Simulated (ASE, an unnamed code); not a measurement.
# LiCN (Pnma) (72 atoms): support functions against a reference, part 2 of 2

Wanted: errors and times of a linear-scaling basis for LiCN (Pnma) (72 atoms). A setting counts as converged where the r.m.s. difference of forces stays under 1 % of the r.m.s. force.

unnamed code; Kohn-Sham DFT, PBE, PAW (set soft_2), plane waves.

So far. Step 4 (Support functions medium): Forces differ from the reference by 13 meV/Å r.m.s., 0.23 % of their size, well within a tolerance of 1 %; the energy by -3.5 meV/atom. It took 2.4 min and 15 cycles; the reference's time can't be set against it, since the two runs asked for unlike analyses. Step 5 (Support functions high): Forces differ from the reference by 14 meV/Å r.m.s., 0.25 % of their size, well within a tolerance of 1 %; the energy by -3.4 meV/atom.

### Step 6. Support functions medium, radius 3.32 Å

The radius confines each support function; a larger one gives more freedom and more work per atom.

This step: Kohn-Sham DFT, PBE, PAW (set soft_2), localised support functions (medium) (unnamed code).

The input, input.yaml:

```yaml
crystal:
  lattice:
    - [8.73, 0.0, 0.0]
    - [0.0, 11.19, 0.0]
    - [0.0, 0.0, 13.04]
  atoms:
    [... the 72 atom lines of step 2 ...]
kpoints:
  mp_grid: { grid: [2, 1, 1] }
hamiltonian:
  xc: pbe
scf:
  occupations: { method: fermi_dirac, width: 0.025 }
  eigensolver: { kind: { support_functions: { accuracy: medium, radius: 3.32 } } }
  max_iter: 150
output:
  forces: true
  eigenvalues: true
```

Started as:

```
$ dft run input.yaml --threads 4 --pin off --max-ram 8192MiB --backend cpu --events-out ev --progress --plain --runs-dir out
```

Numbers of over 12 decimals in the logs are rounded to 6 here.

Output:

```text
Warning: scf.eigensolver.kind.support_functions: disabling space-group detection — the functions' gradient is summed over unrotated k-points, so no spatial operation reduces the k-mesh or symmetrises the density; time reversal is kept, so that k and −k are solved as one point where they differ and the mesh holds both, and exact exchange and, on two spinor components, a DFT+U term hold to it where the run has them: [...]
settings of this run that can trade accuracy for cost: scf.eigensolver.kind.support_functions [...]
Engine: dft, aarch64-unknown-linux-gnu
Pseudopotentials: kind: paw
Pseudopotential: Li, paw, valence charge 3, recommended cutoff 420 eV (normal), Li.paw
Pseudopotential: C, paw, valence charge 4, recommended cutoff 420 eV (normal), C.paw
Pseudopotential: N, paw, valence charge 5, recommended cutoff 420 eV (normal), N.paw
[... 5 lines on functional and potentials left out ...]
Error: SCF: the radius of support functions is under 3.71 Å, the least for these sites at the functions' level (scf.eigensolver.kind.support_functions.accuracy). Use scf.eigensolver.kind: auto, or type scf.eigensolver.kind.support_functions.radius at least as long, [...]
```

The job ended after 1.9 s (4 threads of Arm Neoverse V1, shared host; peak memory 0.26 GiB).

The program refuses radii under 3.71 Å for these atoms at this level.

### Step 7. Support functions medium, radius 3.79 Å

The radius confines each support function; a larger one gives more freedom and more work per atom.

input.yaml, the sections that differ from step 6:

```yaml
scf:
  occupations: { method: fermi_dirac, width: 0.025 }
  eigensolver: { kind: { support_functions: { accuracy: medium, radius: 3.79 } } }
  max_iter: 150
# crystal, kpoints, hamiltonian, output: as in step 6
```

Output:

```text
[...]
Crystal: 72 atoms, lattice volume = 1273.861 Å³
Basis set: ecut = 420 eV, 24915 PW (Γ), exchange–correlation on 128×150×192 points (8 copies of the dense FFT grid, shifted against one another)
Bands: 173, of which v1, the nominal top of the filled ones, is band 144 counted from 1 (143 counted from 0)
Symmetry: 1 space group operations
k-points: 2
[...]
SCF iter   1: F=—  HF=-20166.459010 eV  |F-HF|=—  |Δ(HF+E_count)|=         —  Δρ=7.79e-2  dr2=7.21e1  ethr=1.00e-1
[...]
SCF iter  14: F=—  HF=-20160.276445 eV  |F-HF|=—  |Δ(HF+E_count)|=   2.11e-4  Δρ=9.68e-6  dr2=4.02e-6  ethr=2.82e-9  κ⁻¹=1.9e-4(r=7)
SCF iter  15: F=-20160.276443 eV  HF=-20160.276444 eV  |F-HF|=1.56e-7  |Δ(HF+E_count)|=   1.05e-6  Δρ=4.49e-6  dr2=1.01e-6  ethr=1.40e-9
SCF 1 converged in 15 iterations: F = -20160.279311 eV  dr2 = 1.01e-6
[...]
SCF converged after 15 iterations
[...]
Free energy (F): -20160.279311 eV
[...]
Internal energy: -20160.279311 eV  (E = F + TS)
E sigma→0 (E₀):  -20160.279311 eV
Fermi energy:    0.323738 eV
[...]
Σ components = -20160.279311   (vs F -20160.279311, Δ=0.00e0)
--- Forces (eV/Å), atoms counted from 1 ---
  atom   1  Li    -0.09224242     0.02100307     0.05836779
  atom   2  Li     0.04643818     0.00477556     0.14703532
  atom   3  Li    -0.50765381     0.04128996    -0.09294069
  atom   4  Li     0.28509278    -0.03601204    -0.19058475
[...]
atom  72  N      0.95901383     0.04659805    -0.88018858
  max |Σ_I F_I| component: 1.62e-3 eV/Å
--- Band table (eV) ---
[...]
```

Elapsed: 2.2 min, on 4 threads; peak memory 2.8 GiB.

Keys that differ from the reference: support_functions.accuracy = "medium", support_functions.radius = 3.79 and scf.max_iter = 150.

Forces differ from the reference by 13 meV/Å r.m.s., 0.23 % of their size, well within a tolerance of 1 %; the energy by -3.5 meV/atom. It took 2.2 min and 15 cycles; the reference's time can't be set against it, since the two runs asked for unlike analyses.

### Step 8. Support functions medium, radius 4.06 Å

The radius confines each support function; a larger one gives more freedom and more work per atom.

input.yaml, the sections that differ from step 7:

```yaml
scf:
  occupations: { method: fermi_dirac, width: 0.025 }
  eigensolver: { kind: { support_functions: { accuracy: medium, radius: 4.06 } } }
  max_iter: 150
# crystal, kpoints, hamiltonian, output: as in step 7
```

Output:

```text
[...]
Crystal: 72 atoms, lattice volume = 1273.861 Å³
Basis set: ecut = 420 eV, 24915 PW (Γ), exchange–correlation on 128×150×192 points (8 copies of the dense FFT grid, shifted against one another)
Bands: 173, of which v1, the nominal top of the filled ones, is band 144 counted from 1 (143 counted from 0)
Symmetry: 1 space group operations
k-points: 2
[...]
SCF iter   1: F=—  HF=-20166.693985 eV  |F-HF|=—  |Δ(HF+E_count)|=         —  Δρ=7.76e-2  dr2=7.17e1  ethr=1.00e-1
[...]
SCF iter  14: F=—  HF=-20160.277548 eV  |F-HF|=—  |Δ(HF+E_count)|=   1.30e-4  Δρ=9.43e-6  dr2=3.77e-6  ethr=2.65e-9  κ⁻¹=1.7e-4(r=7)
SCF iter  15: F=-20160.277547 eV  HF=-20160.277547 eV  |F-HF|=1.18e-7  |Δ(HF+E_count)|=   1.01e-6  Δρ=4.36e-6  dr2=9.44e-7  ethr=1.31e-9
SCF 1 converged in 15 iterations: F = -20160.279312 eV  dr2 = 9.44e-7
[...]
SCF converged after 15 iterations
[...]
Free energy (F): -20160.279312 eV
[...]
Internal energy: -20160.279312 eV  (E = F + TS)
E sigma→0 (E₀):  -20160.279312 eV
Fermi energy:    0.323706 eV
[...]
Σ components = -20160.279312   (vs F -20160.279312, Δ=0.00e0)
--- Forces (eV/Å), atoms counted from 1 ---
  atom   1  Li    -0.09225552     0.02099038     0.05835221
  atom   2  Li     0.04645102     0.00470706     0.14702119
  atom   3  Li    -0.50769754     0.04131136    -0.09289585
  atom   4  Li     0.28501602    -0.03599881    -0.19057277
[...]
atom  72  N      0.95891576     0.04649913    -0.88027730
  max |Σ_I F_I| component: 1.18e-3 eV/Å
--- Band table (eV) ---
[...]
```

Run time: 2.5 min. Hardware: 4 threads; peak memory 3 GiB; 9.7 min of CPU time.

Keys that differ from the reference: support_functions.accuracy = "medium", support_functions.radius = 4.06 and scf.max_iter = 150.

Forces differ from the reference by 13 meV/Å r.m.s., 0.23 % of their size, well within a tolerance of 1 %; the energy by -3.5 meV/atom. It took 2.5 min and 15 cycles; the reference's time can't be set against it, since the two runs asked for unlike analyses.

### Step 9. What each setting buys

Differences are against the plane-wave reference (Kohn-Sham DFT, PBE, PAW (set soft_2), plane waves), whose r.m.s. force component is 5.81 eV/Å. Energies are set beside the reference only for runs with its functional, potentials and electron count. Times are for 4 threads of Arm Neoverse V1, shared host. The reference's time includes the DOS, ELF, the stress and grids, which some other runs skip.

```
                                    run  Δ force, r.m.s. (meV/Å)  share of r.m.s. force (%)  Δ energy (meV/atom)  Δ gap (eV)  cycles     time  host memory (GiB)
                              reference                        -                          -                    -           -      10     28 s                2.9
                  support functions low                     13.3                      0.229                -3.48      3.0e-4      13  2.2 min                2.9
               support functions medium                     13.3                      0.229                -3.48     -5.0e-4      15  2.4 min                2.9
                 support functions high                     14.4                      0.247                -3.42     -7.0e-4      19  7.4 min                5.4
support functions medium, radius 3.79 Å                     13.3                      0.229                -3.48     -5.0e-4      15  2.2 min                2.8
support functions medium, radius 4.06 Å                     13.3                      0.229                -3.48     -4.0e-4      15  2.5 min                3.0
```

### Step 10. The reference in detail

With the settings judged, the reference run is read for its physics.

Length of the force by element:

```
element  coordination  atoms  mean length of the force (eV/Å)  spread  least   most
      C           all     24                             7.80    9.60  0.321   40.3
     Li           all     24                            0.383   0.187  0.110  0.718
      N           all     24                             7.84    9.47  0.246   39.8
```

Löwdin charges by element (they lack the spilled electrons, 0.040 e an atom on average):

```
element  coordination  atoms  mean charge (e)  spread   least    most
      C           all     24           -0.143  0.0107  -0.162  -0.109
     Li           all     24            0.682  0.0047   0.668   0.690
      N           all     24           -0.418  0.0248  -0.456  -0.351
```

States in the cell by windows of 1 eV, zero at the Fermi level; the larger projections on atomic orbitals stand beside the total:

```
from (eV)  to (eV)  total   N p   C p  C s  N s
      -14       -8    0.0   0.0   0.0  0.0  0.0
       -8       -7   10.9   5.7   0.3  1.9  2.1
       -7       -6   30.5  15.7   1.8  5.1  6.6
       -6       -5   23.2  13.1   6.6  1.2  1.7
       -5       -4   64.1  37.5  23.5  0.9  0.4
       -4       -3   48.3  16.2  19.2  8.5  0.7
       -3       -2   15.0   2.7   6.2  4.4  0.4
       -2        2    0.0   0.0   0.0  0.0  0.0
        2        3    8.0   2.5   4.5  0.0  0.1
        3        4   41.7  12.7  22.7  0.1  0.3
        4        5   31.1   9.5  17.0  0.1  0.1
```

The curve was stored every 0.10 eV, coarse against its broadening of 0.08 eV, so these counts are rough.

Between -26 and -14 eV lie 48 more states.

The stored curve holds about 240 of the 288 electrons; the rest, give or take the few that broadening carries across the Fermi level, lie in deeper levels below its range.

The levels nearest the highest filled one (over half full), pooled over k-points and spins:

```
level less the highest filled one (eV)  occupation
                                -0.251           2
                                -0.241           2
                                -0.232           2
                                -0.220           2
                               -0.0189           2
                                     0           2
                                  5.18           0
                                  5.29           0
                                  5.33           0
                                  5.36           0
                                  5.38           0
                                  5.44           0
```

Valence density in the ac plane at fractional y = 0.078, with atoms of Li and C and N within 0.2 Å of it. It is the smooth field of the valence electrons, not physical close to the nuclei.

Ten steps, logarithmic in the rise over the least value, from '_' (0.0 e/Å³) to '@' (5.7 e/Å³), each cell a mean:
```
........______________________________..====::..
__________________________________________..____
________________________________________________
________________________________________________
________________......______..__________________
______________--##%%==..::--==--::..____________
____..::::::::++@@@@**::++######++--..__________
..::--==++**++------::--++%%@@%%##++--..________
--++**######**==::....::==**##%%##**++--..____..
**%%@@@@##**++--..______..--++**####**==::....--
**%%%%##**==::..__________..::==++++==--****----
==++++==--....________________..::::::==@@@@**::
..........____________________________..++++::..
__________________________________________..____
________________________________________________
________________________________________________
________________......____....__________________
______________::##%%++::::--==--::..____________
____....::::::--%%@@**--++####**==::..__________
..::--==++++++------::--**%%@@%%**==--..________
--++**######**==::....::==**##%%##**++--..____..
**%%%%%%##**++--..____..::--++**####**==::....--
**%%%%##**==::..__________..::==++++==--**##==--
--++++==--....________________..::::::==@@@@**::
```
Columns run along a (8.7 Å), rows up along c (13.0 Å). Atoms in or near the plane, at fractional coordinates: Li at (0.38, 0.24), Li at (0.87, 0.02), C at (0.19, 0.13), C at (0.68, 0.11), N at (0.09, 0.08), N at (0.59, 0.18), Li at (0.37, 0.73), Li at (0.87, 0.52), C at (0.19, 0.63), C at (0.69, 0.61), N at (0.09, 0.57), N at (0.60, 0.68).

ELF in the ac plane at fractional y = 0.078, with atoms of Li and C and N within 0.2 Å of it. It is the smooth field of the valence electrons, not physical close to the nuclei.

Ten even steps from '0' (0.01 × 1e-1) to '9' (9.69 × 1e-1), each cell a mean:
```
133210000000000110002200
000000000000000000000000
000000000000000000000000
000000000000000000000000
000000000000012100000000
000121016720478742000000
013688328932998775210000
245789951106972586542001
678626996004777854885004
865765886101457647994017
974676542000136899932316
898753100000014787229941
134310000000000110003300
000000000000000000000000
000000000000000000000000
000000000000000000000000
000000000000011100000000
000121006730477641000000
013578517932997774200000
245689961106962686542001
677736997104778855885004
864765886101457548983017
985776542000136899833415
788753100000014787229941
```
Columns run along a (8.7 Å), rows up along c (13.0 Å). Atoms in or near the plane, at fractional coordinates: Li at (0.38, 0.24), Li at (0.87, 0.02), C at (0.19, 0.13), C at (0.68, 0.11), N at (0.09, 0.08), N at (0.59, 0.18), Li at (0.37, 0.73), Li at (0.87, 0.52), C at (0.19, 0.63), C at (0.69, 0.61), N at (0.09, 0.57), N at (0.60, 0.68).

Mean Löwdin charges: C -0.14, Li +0.68, N -0.42 e (they miss 1.0 % of the electrons, so they add up to more than the cell's charge). The largest share in the top eV of filled states is C p (43 % of the projected weight), and in the lowest eV of empty states C p (63 % of the projected weight).

### Step 11. Structure statistics

These statistics describe the geometry on which the runs were made.

Density 1.03 g/cm³, 17.69 Å³ an atom.

Pair distribution functions g(r), in bins of 0.2 Å:

```
r (Å)  total   C-C  C-Li    C-N  Li-Li  Li-N   N-N
 0.90   0.21  0.00  0.00   0.93   0.00  0.00  0.00
 1.10   2.79  0.00  0.00  12.54   0.00  0.00  0.00
 1.30   0.65  0.00  0.00   2.93   0.00  0.00  0.00
 1.50   0.00  0.00  0.00   0.00   0.00  0.00  0.00
 1.70   0.00  0.00  0.00   0.00   0.00  0.00  0.00
 1.90   0.26  0.00  0.23   0.00   0.00  0.93  0.00
 2.10   2.88  0.00  4.02   0.00   0.00  8.93  0.00
 2.30   0.99  0.00  0.52   0.00   0.00  3.96  0.00
 2.50   0.15  0.00  0.68   0.00   0.00  0.00  0.00
 2.70   1.04  0.00  4.43   0.00   0.47  0.00  0.00
 2.90   0.67  0.00  0.76   0.00   3.92  0.00  0.61
 3.10   0.94  0.00  1.69   0.00   0.55  0.45  3.63
 3.30   0.45  0.00  0.34   0.08   0.00  1.54  0.16
 3.50   0.55  0.28  0.00   1.98   0.28  0.00  0.42
 3.70   1.42  2.54  0.00   3.05   2.29  0.00  1.92
 3.90   1.27  5.12  0.00   2.59   0.47  0.00  0.71
 4.10   0.87  0.64  0.51   2.49   0.20  0.51  0.00
 4.30   1.27  1.50  1.48   0.00   3.60  1.69  0.00
 4.50   0.77  0.71  1.29   0.04   0.71  0.13  2.55
 4.70   0.88  0.08  1.24   0.98   0.00  0.04  3.31
 4.90   1.39  1.38  2.09   1.68   0.00  1.75  0.08
 5.10   1.42  1.77  1.06   2.12   0.60  1.90  0.26
 5.30   0.68  0.13  0.56   1.01   0.96  0.48  0.94
 5.50   0.52  0.17  1.16   0.03   0.17  0.83  0.30
 5.70   1.24  1.67  1.06   0.29   1.08  2.73  0.21
 5.90   0.88  0.72  1.06   0.31   0.45  1.03  1.92
 6.10   0.65  0.00  0.59   0.02   0.72  1.35  1.23
 6.30   0.83  0.22  0.86   0.85   0.92  1.29  0.27
```

Bonds by pair of elements; cutoffs follow the first minimum of g(r), held within bounds set by covalent radii, and pairs that aren't listed don't count as bonded:

```
pair A-B  cutoff (Å)  bonds  mean length (Å)  spread (Å)  shortest (Å)  B about A  A about B
     C-N        1.62     24             1.14       0.067         0.978          1          1
    Li-N        2.65     72             2.15         0.1          1.88          3          3
```

How many atoms have how many bonded neighbours:

```
element  mean   1   3   4
      C     1  24   0   0
     Li     3   0  24   0
      N     4   0   0  24
```

For some of the pairs, g(r) has its first main peak near 3.84 Å (C-C), 1.13 Å (C-N), 2.93 Å (Li-Li), 2.13 Å (Li-N) and 3.11 Å (N-N). With the cutoffs above, all C atoms have 1, all Li atoms have 3 and all N atoms have 4 bonded neighbours.

A closer look about C66, which bears the longest force: 17 atoms, nearest first, numbered in the order of the input, with positions taken from that point.

```
atom      x      y      z  distance (Å)  bonds  Löwdin charge (e)      Fx     Fy  Fz (eV/Å)
 C66   0.00   0.00   0.00          0.00      1              -0.15  -31.72  -2.46      24.79
 N70   0.77   0.06  -0.60          0.98      4              -0.35   31.51   2.07     -24.18
Li62  -1.60  -0.03   1.60          2.26      3               0.68    0.22   0.06      -0.27
Li13   0.47   1.77  -1.72          2.51      3               0.67    0.24  -0.01      -0.03
Li61   0.53  -2.02  -1.68          2.69      3               0.68    0.19   0.45      -0.12
Li63   2.80  -0.01  -1.24          3.06      3               0.68   -0.44  -0.06      -0.27
 N71  -3.50   0.03   0.86          3.61      4              -0.43   -0.10  -0.17      -0.15
 C18  -0.09   3.62   0.09          3.62      1              -0.15  -19.53   0.71      12.88
 N22   0.78   3.59  -0.47          3.70      4              -0.37   19.80  -0.32     -13.04
 C65  -1.07  -1.89  -3.00          3.70      1              -0.13   -0.85  -0.01      -1.00
 C17  -1.10   1.75  -3.10          3.72      1              -0.15    4.13  -0.03       3.28
 C42  -0.06  -3.76   0.15          3.77      1              -0.13   -4.88  -0.24       5.21
 N57  -1.90  -1.90   2.70          3.82      4              -0.41   -5.67   0.39      -5.51
 N24   2.46   1.73  -2.37          3.83      4              -0.44    2.83   0.90      -3.51
 N46   0.69  -3.73  -0.68          3.86      4              -0.42    5.13  -0.25      -5.02
  N9  -1.98   1.88   2.76          3.88      4              -0.41   -2.78  -0.29      -2.07
 N72   2.48  -1.92  -2.36          3.92      4              -0.43    0.95   0.05      -0.87
```

The column of bonds counts only the pairs C-N within 1.62 Å, Li-N within 2.65 Å; other neighbours, such as metal atoms beside each other in a compound, aren't counted, and periodic images can show an atom twice.

### Step 12. Outcome

* free energy per atom: -280.0004 eV/atom
* density: 1.031 g/cm³
* pressure: 6.142 GPa
* r.m.s. force component: 5.815 eV/Å
* gap (highest filled to lowest empty level): 5.184 eV
* wall time of the 6 DFT runs: 17 min

Against plane waves at 420 eV, the forces differ by 13 meV/Å (0.23 %) with support functions medium. At 72 atoms the fastest of the runs at a preset level, support functions low, takes roughly 4.6 times the time of plane waves (whose run also made extra analyses, so the like-for-like ratio is larger), in 13 SCF cycles against 10. Differences between support functions and plane waves include what basis error the plane-wave run still has. The force difference hardly changes among these support-function runs, which points to the basis of the plane-wave reference as its main source. As the radius goes from 3.79 to 4.06 Å, the force difference goes from 13 to 13 meV/Å, and the time from 2.2 min to 2.5 min.

Between filled and empty levels lie 5.18 eV on the run's k-points; the mesh holds the band edges only if they fold onto it, so the gap at this level can be narrower or closed, while semilocal functionals tend to narrow gaps against experiment. With the cutoffs above, all C atoms have 1, all Li atoms have 3 and all N atoms have 4 bonded neighbours.

Caveats: The geometry starts from published positions, was displaced at random and isn't relaxed at this level: its force components are 5.8 eV/Å r.m.s. The stress is far from hydrostatic: its diagonal is 10.9, 0.3, 7.2 GPa, compression counted positive. The published positions, changed by the recipe (random displacements or longer bonds to H), lie far from the minimum at this level of theory. The pressure of 6.1 GPa belongs to a cell and atoms that aren't relaxed at this level.

[Logs are printed without paths, hosts, clocks, repeated set-up lines and the standing remarks that a program may print on its own settings, such as how far it seeks lower states.]

[Hosts, paths, dates, database ids (printed as entryN), source tags and the programs' standing remarks are cut or masked in the printed files.]
